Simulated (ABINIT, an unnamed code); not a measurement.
# BN (F-43m): elastic constants by linear response

Wanted: the second derivatives of the energy of BN (F-43m) by strain, field and displacement.

Calculated with ABINIT 10.8.3; DFT LDA, scalar-relativistic, plane waves, PseudoDojo norm-conserving pseudopotentials.

Experimental background.

“Equation of state of cubic boron nitride at high pressures and temperatures” (2007, arxiv:cond-mat/0702656) reports for BN, zinc blende, by single-crystal x-ray diffraction (micron-sized single crystals selected from powder, 295 K): lattice constant a (a at ambient conditions) 3.6152 ± 0.0002 Å.

“Strong Confinment of optical fields using localised surface phonon polaritons in cubic Boron Nitride” (2018, arxiv:1812.11146) reports for BN, zinc blende (cubic), by Raman scattering, 488 nm excitation (commercial high-pressure high-temperature grown grain, about 200 um): Raman mode (TO phonon at Gamma) 1056 cm⁻¹.

## 1. The structure

Symmetry: F-43m, No. 216, cubic system. The conventional cell has a = 3.582 Å, b = 3.582 Å, c = 3.582 Å, α = 90.00°, β = 90.00°, γ = 90.00°. Nearest to B lie 4 N at 1.55 Å. Nearest to N lie 4 B at 1.55 Å. Farther neighbours and most contacts between anions are not listed.

## 2. Relaxation

Frequencies change by per cents with a per cent of volume, so the structure is first brought to rest at this level of theory.

The starting cell comes from a relaxation made beforehand in the unnamed code (LDA, PseudoDojo NC).

relax.abi reads:

```
# relaxation
ionmov 2
optcell 2
dilatmx 1.08
ntime 40
tolmxf 2.0d-06
tolvrs 1.0d-14
prtwf 0
prtden 0
chksymtnons 0

# basis, mesh and filling
ecut 36.0
ecutsm 0.5
ngkpt 10 10 10
nshiftk 1
shiftk 0.0 0.0 0.0
istwfk *1
occopt 1
nband 4
nstep 100
diemac 9.0
prtebands 0
prtgsr 0
useylm 1

# cell and atoms
acell 3*1.0 Angstrom
rprim 
    0.0 1.790942308 1.790942308
    1.790942308 0.0 1.790942308
    1.790942308 1.790942308 0.0
ntypat 2
znucl 5 7
natom 2
typat 1 2
xred 
    0.0 0.0 0.0
    0.75 0.75 0.75
pp_dirpath "./pseudo"
pseudos "B.upf, N.upf"
```

Launch:

```console
> OMP_NUM_THREADS=1 mpirun -n 2 abinit relax.abi > relax.log
```

Numbers of over 12 decimals in the logs are rounded to 6 here.

relax.abo, the main output file:

```text
[banners, grids, parts of the stress and lines that vanish by symmetry left out]
- input  file    -> relax.abi
- output file    -> relax.abo
- root for input  files -> relaxi
[...]
Symmetries : space group F-4 3 m (#216); Bravais cF (face-center cubic)
[...]
mpw =        1025          nfft =       27000          nkpt =          47
[...]
== DATASET  1 ==================================================================
[...]
cutoff_energies: {ecut:  36.0, pawecutdg:  -1.0, }
[...]
ETOT  1  -13.384155541055    -1.338E+01 4.149E-01 1.527E+02
 ETOT  2  -13.404371910735    -2.022E-02 1.022E-04 8.111E+01
 ETOT  3  -13.425086298438    -2.071E-02 3.909E-04 2.334E+00
 ETOT  4  -13.425645587963    -5.593E-04 8.865E-06 9.828E-03
 ETOT  5  -13.425648099278    -2.511E-06 2.285E-07 1.336E-04
[...]
At SCF step   11       vres2   =  9.82E-17 < tolvrs=  1.00E-14 =>converged.
[...]
sigma(1 1)= -9.58059110E-07  sigma(3 2)=  0.00000000E+00
  sigma(2 2)= -9.58059110E-07  sigma(3 1)=  0.00000000E+00
  sigma(3 3)= -9.58059110E-07  sigma(2 1)=  0.00000000E+00
[...]
convergence: {deltae:  1.723E-13, res2:  9.823E-17, residm:  3.129E-18, diffor: null, }
etotal    :  -1.34256481E+01
[...]
ETOT  1  -13.425648119191    -1.343E+01 5.968E-09 5.602E-05
[...]
At SCF step    8       vres2   =  8.68E-17 < tolvrs=  1.00E-14 =>converged.
[...]
sigma(1 1)=  2.54164831E-07  sigma(3 2)=  0.00000000E+00
  sigma(2 2)=  2.54164831E-07  sigma(3 1)=  0.00000000E+00
  sigma(3 3)=  2.54164831E-07  sigma(2 1)=  0.00000000E+00
[...]
convergence: {deltae: -1.776E-15, res2:  8.680E-17, residm:  9.862E-20, diffor: null, }
etotal    :  -1.34256481E+01
[...]
ETOT  1  -13.425648130820    -1.343E+01 4.703E-10 2.463E-06
[...]
ETOT  6  -13.425648131346    -5.329E-14 5.189E-18 5.634E-14
 ETOT  7  -13.425648131346    -2.132E-14 4.078E-19 8.154E-16
 At SCF step    7       vres2   =  8.15E-16 < tolvrs=  1.00E-14 =>converged.
[...]
sigma(1 1)=  8.22092949E-10  sigma(3 2)=  0.00000000E+00
  sigma(2 2)=  8.22092949E-10  sigma(3 1)=  0.00000000E+00
  sigma(3 3)=  8.22092946E-10  sigma(2 1)=  0.00000000E+00
[...]
convergence: {deltae: -2.132E-14, res2:  8.154E-16, residm:  4.078E-19, diffor: null, }
etotal    :  -1.34256481E+01
[...]
At Broyd/MD step   3, gradients are converged :
[...]
sigma(1 1)=  8.22092949E-10  sigma(3 2)=  0.00000000E+00
  sigma(2 2)=  8.22092949E-10  sigma(3 1)=  0.00000000E+00
  sigma(3 3)=  8.22092946E-10  sigma(2 1)=  0.00000000E+00
[...]
- sigma(1 1)=  2.41868096E-05  sigma(3 2)=  0.00000000E+00
- sigma(2 2)=  2.41868096E-05  sigma(3 1)=  0.00000000E+00
- sigma(3 3)=  2.41868095E-05  sigma(2 1)=  0.00000000E+00
[...]
fcart     -0.0000000000E+00 -0.0000000000E+00 -0.0000000000E+00
           strten      8.2209294927E-10  8.2209294927E-10  8.2209294580E-10
================================================================================

[key lines of the parts left out:]
pressure_GPa:  -2.4187E-05
Total energy (etotal) [Ha]= -1.34256481313464E+01
```

Wall time 16 s (2 MPI ranks of AMD EPYC 7R43, shared host); 31 s of CPU time.

Little changed from the start: no atom moved by 0.005 Å and no cell edge by 0.1 %.

Numbers from this step:

| Quantity | Value |
| --- | --- |
| volume per atom | 5.745 Å³ |
| pressure | -2.42e-5 GPa |

## 3. Ground state

The response is built on these wavefunctions, so the potential is converged far more tightly than an energy would need. The mesh is shifted off Γ, since shifted meshes converge sums over the zone faster. ecutsm smooths the kinetic energy at the cutoff, which the strain response needs since the basis changes with the cell.

gs.abi reads:

```
# ground state
tolvrs 1.0d-16
prtden 1
prtwf 1

# basis, mesh and filling
ecut 36.0
ecutsm 0.5
ngkpt 8 8 8
nshiftk 4
shiftk 
    0.5 0.5 0.5
    0.5 0.0 0.0
    0.0 0.5 0.0
    0.0 0.0 0.5
istwfk *1
occopt 1
nband 4
nstep 100
diemac 9.0
prtebands 0
prtgsr 0
useylm 1

# cell and atoms
acell 3*1.0 Angstrom
rprim 
    0.0 1.790982991 1.790982991
    1.790982991 0.0 1.790982991
    1.790982991 1.790982991 0.0
ntypat 2
znucl 5 7
natom 2
typat 1 2
xred 
    0.0 0.0 0.0
    0.75 0.75 0.75
pp_dirpath "./pseudo"
pseudos "B.upf, N.upf"
```

Launch:

```console
> OMP_NUM_THREADS=1 mpirun -n 2 abinit gs.abi > gs.log
```

gs.abo, the main output file:

```text
[banners, grids, parts of the stress and lines that vanish by symmetry left out]
- input  file    -> gs.abi
- output file    -> gs.abo
- root for input  files -> gsi
[...]
Symmetries : space group F-4 3 m (#216); Bravais cF (face-center cubic)
[...]
mpw =         814          nfft =       19683          nkpt =          60
[...]
== DATASET  1 ==================================================================
[...]
cutoff_energies: {ecut:  36.0, pawecutdg:  -1.0, }
[...]
ETOT  1  -13.382269959093    -1.338E+01 2.808E-01 1.129E+02
 ETOT  2  -13.403463377794    -2.119E-02 7.225E-04 6.167E+01
 ETOT  3  -13.425113610243    -2.165E-02 4.026E-04 1.621E+00
 ETOT  4  -13.425645732867    -5.321E-04 8.939E-06 7.465E-03
 ETOT  5  -13.425648353384    -2.621E-06 2.037E-07 1.113E-04
[...]
ETOT 11  -13.425648387422     1.226E-13 1.543E-18 1.650E-16
 ETOT 12  -13.425648387422    -1.776E-14 2.740E-21 4.829E-20
 At SCF step   12       vres2   =  4.83E-20 < tolvrs=  1.00E-16 =>converged.
[...]
sigma(1 1)= -7.78606495E-07  sigma(3 2)=  0.00000000E+00
  sigma(2 2)= -7.78606495E-07  sigma(3 1)=  0.00000000E+00
  sigma(3 3)= -7.78606495E-07  sigma(2 1)=  0.00000000E+00
[...]
convergence: {deltae: -1.776E-14, res2:  4.829E-20, residm:  2.740E-21, diffor: null, }
etotal    :  -1.34256484E+01
[...]
sigma(1 1)= -7.78606495E-07  sigma(3 2)=  0.00000000E+00
  sigma(2 2)= -7.78606495E-07  sigma(3 1)=  0.00000000E+00
  sigma(3 3)= -7.78606495E-07  sigma(2 1)=  0.00000000E+00
[...]
- sigma(1 1)= -2.29073940E-02  sigma(3 2)=  0.00000000E+00
- sigma(2 2)= -2.29073940E-02  sigma(3 1)=  0.00000000E+00
- sigma(3 3)= -2.29073940E-02  sigma(2 1)=  0.00000000E+00
[...]
fcart     -0.0000000000E+00 -0.0000000000E+00 -0.0000000000E+00
           strten     -7.7860649485E-07 -7.7860649485E-07 -7.7860649485E-07
================================================================================

[key lines of the parts left out:]
pressure_GPa:   2.2907E-02
```

Run time: 9.3 s. Hardware: 2 MPI ranks.

Numbers from this step:

- pressure: 0.02291 GPa

The cell stands at 0.023 GPa, close enough for phonons.

## 4. The gap at rest

Empty bands on the ground state's density check that the gap assumed so far is there in this cell.

gap.abi reads:

```
# empty bands on the ground state's density
iscf -2
getden_filepath "gso_DEN"
tolwfr 1.0d-12
nbdbuf 2
prtwf 0

# basis, mesh and filling
ecut 36.0
ecutsm 0.5
ngkpt 12 12 12
nshiftk 1
shiftk 0.0 0.0 0.0
istwfk *1
occopt 1
nband 8
nstep 100
diemac 9.0
prtebands 0
prtgsr 0
useylm 1

# cell and atoms
acell 3*1.0 Angstrom
rprim 
    0.0 1.790982991 1.790982991
    1.790982991 0.0 1.790982991
    1.790982991 1.790982991 0.0
ntypat 2
znucl 5 7
natom 2
typat 1 2
xred 
    0.0 0.0 0.0
    0.75 0.75 0.75
pp_dirpath "./pseudo"
pseudos "B.upf, N.upf"
```

Launch:

```console
> OMP_NUM_THREADS=1 mpirun -n 2 abinit gap.abi > gap.log
```

gap.abo, the main output file:

```text
[banners, grids, parts of the stress and lines that vanish by symmetry left out]
- input  file    -> gap.abi
- output file    -> gap.abo
- root for input  files -> gapi
[...]
Symmetries : space group F-4 3 m (#216); Bravais cF (face-center cubic)
[...]
mpw =         821          nfft =       19683          nkpt =          72
[...]
== DATASET  1 ==================================================================
[...]
cutoff_energies: {ecut:  36.0, pawecutdg:  -1.0, }
[...]
-outvars: echo values of variables after computation
            acell      1.8897261259E+00  1.8897261259E+00  1.8897261259E+00 Bohr
================================================================================
```

The job ended after 12 s (2 MPI ranks; 24 s of CPU time).

Read from the output:

* gap on the k-mesh: 4.455 eV

In this cell the gap on the mesh is 4.5 eV, indirect (smallest direct 8.9 eV), so fixed occupations hold.

## 5. Linear response at Γ

The derivative of the wavefunctions by k comes first, since the response to a field is built on it; then the field and the displacements that symmetry doesn't supply are solved at q = 0. Strain perturbations add the elastic and piezoelectric tensors.

It reads the wavefunctions written in step 3.

dfpt_gamma.abi reads:

```
ndtset 2

# common to the responses
getwfk_filepath "gso_WFK"
kptopt 2
nqpt 1
qpt 0.0 0.0 0.0
asr 0
chneut 0

# d/dk
rfelfd1 2
rfdir1 1 1 1
iscf1 -3
tolwfr1 1.0d-20

# displacements, field, strain
rfphon2 1
rfatpol2 1 2
rfdir2 1 1 1
rfelfd2 3
getddk2 1
rfstrs2 3
tolvrs2 1.0d-10
prtwf2 0

# basis, mesh and filling
ecut 36.0
ecutsm 0.5
ngkpt 8 8 8
nshiftk 4
shiftk 
    0.5 0.5 0.5
    0.5 0.0 0.0
    0.0 0.5 0.0
    0.0 0.0 0.5
istwfk *1
occopt 1
nband 4
nstep 100
diemac 9.0
prtebands 0
prtgsr 0
useylm 1

# cell and atoms
acell 3*1.0 Angstrom
rprim 
    0.0 1.790982991 1.790982991
    1.790982991 0.0 1.790982991
    1.790982991 1.790982991 0.0
ntypat 2
znucl 5 7
natom 2
typat 1 2
xred 
    0.0 0.0 0.0
    0.75 0.75 0.75
pp_dirpath "./pseudo"
pseudos "B.upf, N.upf"
```

Launch:

```console
> OMP_NUM_THREADS=1 mpirun -n 2 abinit dfpt_gamma.abi > dfpt_gamma.log
```

dfpt_gamma.abo, the main output file:

```text
[banners, grids, parts of the stress and lines that vanish by symmetry left out]
- input  file    -> dfpt_gamma.abi
- output file    -> dfpt_gamma.abo
- root for input  files -> dfpt_gammai
[...]
DATASET    1 : space group F-4 3 m (#216); Bravais cF (face-center cubic)
[...]
nfft =       19683          nkpt =        1024
[...]
DATASET    2 : space group F-4 3 m (#216); Bravais cF (face-center cubic)
[...]
nfft =       19683          nkpt =        1024
[...]
== DATASET  1 ==================================================================
[...]
cutoff_energies: {ecut:  36.0, pawecutdg:  -1.0, }
[...]
-  7.00000   5.00000  180309                  znucl, zion, pspdat
[...]
Perturbation : derivative vs k along direction   1
[...]
-ETOT  1  -21.276123353203     -2.128E+01 3.761E+00 0.000E+00
 ETOT  2  -21.343240279641     -6.712E-02 1.630E-01 0.000E+00
 ETOT  3  -21.343706172308     -4.659E-04 2.634E-04 0.000E+00
 ETOT  4  -21.343710883229     -4.711E-06 2.743E-06 0.000E+00
 ETOT  5  -21.343710940215     -5.699E-08 9.441E-08 0.000E+00
[...]
At SCF step   13   max residual=  1.00E-20 < tolwfr=  1.00E-20 =>converged.
[...]
Perturbation : derivative vs k along direction   2
[...]
-ETOT  1  -21.276123351598     -2.128E+01 3.761E+00 0.000E+00
[...]
At SCF step   13   max residual=  1.00E-20 < tolwfr=  1.00E-20 =>converged.
[...]
Perturbation : derivative vs k along direction   3
[...]
-ETOT  1  -21.276123349993     -2.128E+01 3.761E+00 0.000E+00
[...]
At SCF step   13   max residual=  1.00E-20 < tolwfr=  1.00E-20 =>converged.
[...]
1        1       1.1231791120    0.0000000000
     1        2       0.5615895560    0.0000000000
     1        3       0.5615895560   -0.0000000000
     2        1       0.5615895560    0.0000000000
     2        2       1.1231791121   -0.0000000000
     2        3       0.5615895560   -0.0000000000
     3        1       0.5615895560   -0.0000000000
     3        2       0.5615895560   -0.0000000000
     3        3       1.1231791121   -0.0000000000
[...]
== DATASET  2 ==================================================================
[...]
cutoff_energies: {ecut:  36.0, pawecutdg:  -1.0, }
[...]
Perturbation : displacement of atom   1   along direction   1
[...]
-ETOT  1   6.298077     -1.334E+02 7.286E-01 4.720E+02
[...]
At SCF step    8       vres2   =  8.19E-11 < tolvrs=  1.00E-10 =>converged.
[...]
Perturbation : displacement of atom   2   along direction   1
[...]
-ETOT  1   8.166999     -8.385E+02 3.885E+00 1.817E+03
[...]
At SCF step    9       vres2   =  3.56E-11 < tolvrs=  1.00E-10 =>converged.
[...]
Perturbation : homogeneous electric field along direction   1
[...]
-ETOT  1  -55.288384839279     -5.529E+01 7.062E+00 1.697E+03
[...]
At SCF step   10       vres2   =  2.37E-12 < tolvrs=  1.00E-10 =>converged.
[...]
-ETOT  1   3.895661     -1.275E+01 1.537E+01 2.636E+03
[...]
At SCF step    9       vres2   =  2.12E-12 < tolvrs=  1.00E-10 =>converged.
[...]
-ETOT  1   3.895514     -1.275E+01 1.537E+01 2.635E+03
[...]
-ETOT  1   3.896582     -1.275E+01 1.537E+01 2.636E+03
[...]
-ETOT  1   1.628446     -1.002E+01 2.588E+00 1.195E+03
[...]
-ETOT  1   1.628404     -1.002E+01 2.588E+00 1.195E+03
[...]
At SCF step    8       vres2   =  8.45E-13 < tolvrs=  1.00E-10 =>converged.
[...]
-ETOT  1   1.628337     -1.002E+01 2.588E+00 1.195E+03
[...]
ETOT  7   1.283073     -1.995E-11 6.134E-12 2.608E-10
 ETOT  8   1.283073     -2.167E-13 1.682E-13 7.999E-13
 At SCF step    8       vres2   =  8.00E-13 < tolvrs=  1.00E-10 =>converged.
[...]
Dielectric tensor, in cartesian coordinates,
[...]
1    4   1    4         4.5068986793        -0.0000000000
   1    4   2    4        -0.0000000000        -0.0000000000
   1    4   3    4        -0.0000000000        -0.0000000000
   2    4   1    4        -0.0000000000        -0.0000000000
   2    4   2    4         4.5068986793        -0.0000000000
   2    4   3    4        -0.0000000000        -0.0000000000
   3    4   1    4        -0.0000000000        -0.0000000000
   3    4   2    4        -0.0000000000        -0.0000000000
   3    4   3    4         4.5068986793        -0.0000000000
  Effective charges, in cartesian coordinates,
[...]
1    1   1    4         1.8785099513         0.0000000000
   2    1   1    4        -0.0000000000         0.0000000000
   3    1   1    4         0.0000000000         0.0000000000
   1    2   1    4        -1.8785000658         0.0000000000
   2    2   1    4        -0.0000000000         0.0000000000
[...]
Effective charges, in cartesian coordinates,
[...]
Rigid-atom elastic tensor , in cartesian coordinates,
[...]
Rigid-atom proper piezoelectric tensor, in cartesian coordinates,
[...]
2    4   2    6         0.0172758721         0.0000000000
   2    4   3    6         0.0000000000         0.0000000000
   3    4   1    5         0.0000000000         0.0000000000
   3    4   2    5         0.0000000000         0.0000000000
   3    4   3    5         0.0000000000         0.0000000000
   3    4   1    6         0.0000000000         0.0000000000
   3    4   2    6         0.0000000000         0.0000000000
   3    4   3    6         0.0172758721         0.0000000000
  Phonon wavevector (reduced coordinates) :  0.00000  0.00000  0.00000
 Phonon energies in Hartree :
[...]
Phonon frequencies in cm-1    :
-  6.286771E-01  6.286772E-01  6.286774E-01  1.068350E+03  1.068350E+03
-  1.068350E+03
  Phonon at Gamma, with non-analyticity in the
[...]
Phonon energies in Hartree :
[...]
Phonon frequencies in cm-1    :
-  6.286771E-01  6.286772E-01  6.286797E-01  1.068350E+03  1.068350E+03
-  1.300363E+03
  Phonon at Gamma, with non-analyticity in the
[...]
Phonon energies in Hartree :
[...]
Phonon frequencies in cm-1    :
-  6.286771E-01  6.286774E-01  6.286795E-01  1.068350E+03  1.068350E+03
-  1.300363E+03
  Phonon at Gamma, with non-analyticity in the
[...]
Phonon energies in Hartree :
[...]
Phonon frequencies in cm-1    :
-  6.286772E-01  6.286774E-01  6.286794E-01  1.068350E+03  1.068350E+03
-  1.300363E+03
[...]
fcart2     0.0000000000E+00  0.0000000000E+00  0.0000000000E+00
           strten2     0.0000000000E+00  0.0000000000E+00  0.0000000000E+00
================================================================================
```

The job ended after 9.3 min (2 MPI ranks; 19 min of CPU time).

Read from the output:

* miss of the charge sum rule: 9.89e-6 e
* largest acoustic frequency at the zone centre before the sum rule: 0.63 cm⁻¹
* highest optical zone-centre mode (no LO-TO term): 1068 cm⁻¹
* lowest optical zone-centre mode: 1068 cm⁻¹
* mean high-frequency dielectric constant: 4.507
* largest Born charge in size (third of the trace): 1.879 e

Born charge (rows field, columns displacement), before the sum rule (e), principal values of the symmetric part by kind of site:

| atom | atoms with these values | low | middle | high | mean |
| --- | --- | --- | --- | --- | --- |
| B1 | 1 | 1.88 | 1.88 | 1.88 | 1.88 |
| N2 | 1 | -1.88 | -1.88 | -1.88 | -1.88 |

In full for B1:

```
1.88 0.00 0.00
0.00 1.88 0.00
0.00 0.00 1.88
```

High-frequency dielectric tensor:

```
4.51 0.00 0.00
0.00 4.51 0.00
0.00 0.00 4.51
```

The acoustic modes at Γ come out as far as 0.6 cm⁻¹ from zero, where they should vanish, a small numerical error; the Born charges miss their sum rule by 9.9e-6 e, which is good.

[end of part 1 of 3]

[Host names and launcher messages were left out of these logs when they were recorded.]

[Logs are printed without paths, hosts, clocks, repeated set-up lines and the standing remarks that a program may print on its own settings, such as how far it seeks lower states.]

[Hosts, paths, dates, database ids (printed as entryN), source tags and the programs' standing remarks are cut or masked in the printed files.]
